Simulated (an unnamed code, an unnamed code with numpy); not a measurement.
## Na2S: Seebeck coefficient, 600 K against p-type doping, fitted and tested on a withheld row

The database entry behind the starting cell differs from later determinations by our own check (about 0.15 % long), so it need not match the best structure at ambient conditions.

System: Na2S, 2 Na and 1 S in the cell, space group Fm-3m. Cell as run: a = 4.629, b = 4.629, c = 4.629 Å, angles 60.0, 60.0, 60.0°, 3 atoms. From the study “Band extrema and thermoelectric coefficients of Na2S”.

Method: DFT PBEsol, scalar-relativistic, plane waves, PAW; PAW set soft_1 (unnamed code). Settings shared by all rows: cutoff 420 eV, Gaussian occupations. Semilocal functionals usually give gaps that are too small, and light masses that are too light along with them. Without spin–orbit coupling the valence top is threefold; the coupling would split off one band and change the heavy-hole masses.

Boltzmann transport in rigid bands with a constant relaxation time, without phonon drag. Mean of the diagonal.

Computed values, one withheld:

```csv
p-type doping (cm⁻³),"Seebeck coefficient, 600 K (μV/K)"
1.000e17,1068.4
1.000e18,?
3.000e18,775.3
1.000e19,671.6
3.000e19,576.9
1.000e20,473.4
3.000e20,379.2
1.000e21,277.1
```

Choose a law, fit it, and give the withheld Seebeck coefficient, 600 K (p-type doping = 1.000e18 cm⁻³).

**Law.** For a non-degenerate semiconductor the Seebeck coefficient moves by (k/e) ln 10 = 198 μV/K for each decade of carriers, a straight line in log10 n. Only rows with |S| over 200 μV/K (a picked bound, near the onset of degeneracy) and past any maximum of |S| are used. In symbols, S = c0 + c1 log10 n, with Seebeck coefficient, 600 K in μV/K.

**Fit.** Least squares on 7 rows: the means are 19.3473 for log10 n and 603.129 for the value; the sums about the means are Sxx = 10.8383 and Sxy = -2145.63. So c1 = Sxy/Sxx = -197.967 and c0 = 603.129 − c1 × 19.3473 = 4433.24.

```csv
p-type doping (cm⁻³),log10 n,computed,fit,computed − fit
1.000e17,17,1068.4,1067.80,0.60
3.000e18,18.477,775.3,775.40,-0.10
1.000e19,19,671.6,671.87,-0.27
3.000e19,19.477,576.9,577.44,-0.54
1.000e20,20,473.4,473.90,-0.50
3.000e20,20.477,379.2,379.47,-0.27
1.000e21,21,277.1,275.93,1.17
```

The slope is -198 μV/K a decade, 100 % of the non-degenerate 198.

**Prediction.** At p-type doping = 1.000e18 cm⁻³, log10 n = 18, so the law predicts 869.83 μV/K. The computed value is 870.0 μV/K, 0.17 above the prediction (under 0.1 % of it). The row lies between fitted rows, so this is an interpolation. The miss is smaller than the rms residual of the fit, 0.59.

Measured cost of this study's runs, whether or not they are used above (unnamed code, PBEsol, Na2S, 3 atoms, cutoff 420 eV), all on 4 threads of Arm Neoverse V1, shared host:

| run | k-mesh | dense mesh | wall time |
| --- | --- | --- | --- |
| SCF | 6×6×6 | – | 1.5 s |
| SCF | 8×8×8 | – | 0.89 s |
| SCF, dense-mesh levels and bands, from a saved state | 8×8×8 | 12×12×12 | 1.9 s |
| SCF and states at listed k-points, from a saved state | 8×8×8 | – | 1.9 s |

Each time is that of one step. Some steps read the files of earlier runs, which need not all be listed here.

[Launcher and loader lines and one remark on files are left out of these logs.]

[Logs are printed without paths, hosts, clocks, repeated set-up lines and the standing remarks that a program may print on its own settings, such as how far it seeks lower states.]

[Hosts, paths, dates, database ids (printed as entryN), source tags and the programs' standing remarks are cut or masked in the printed files.]
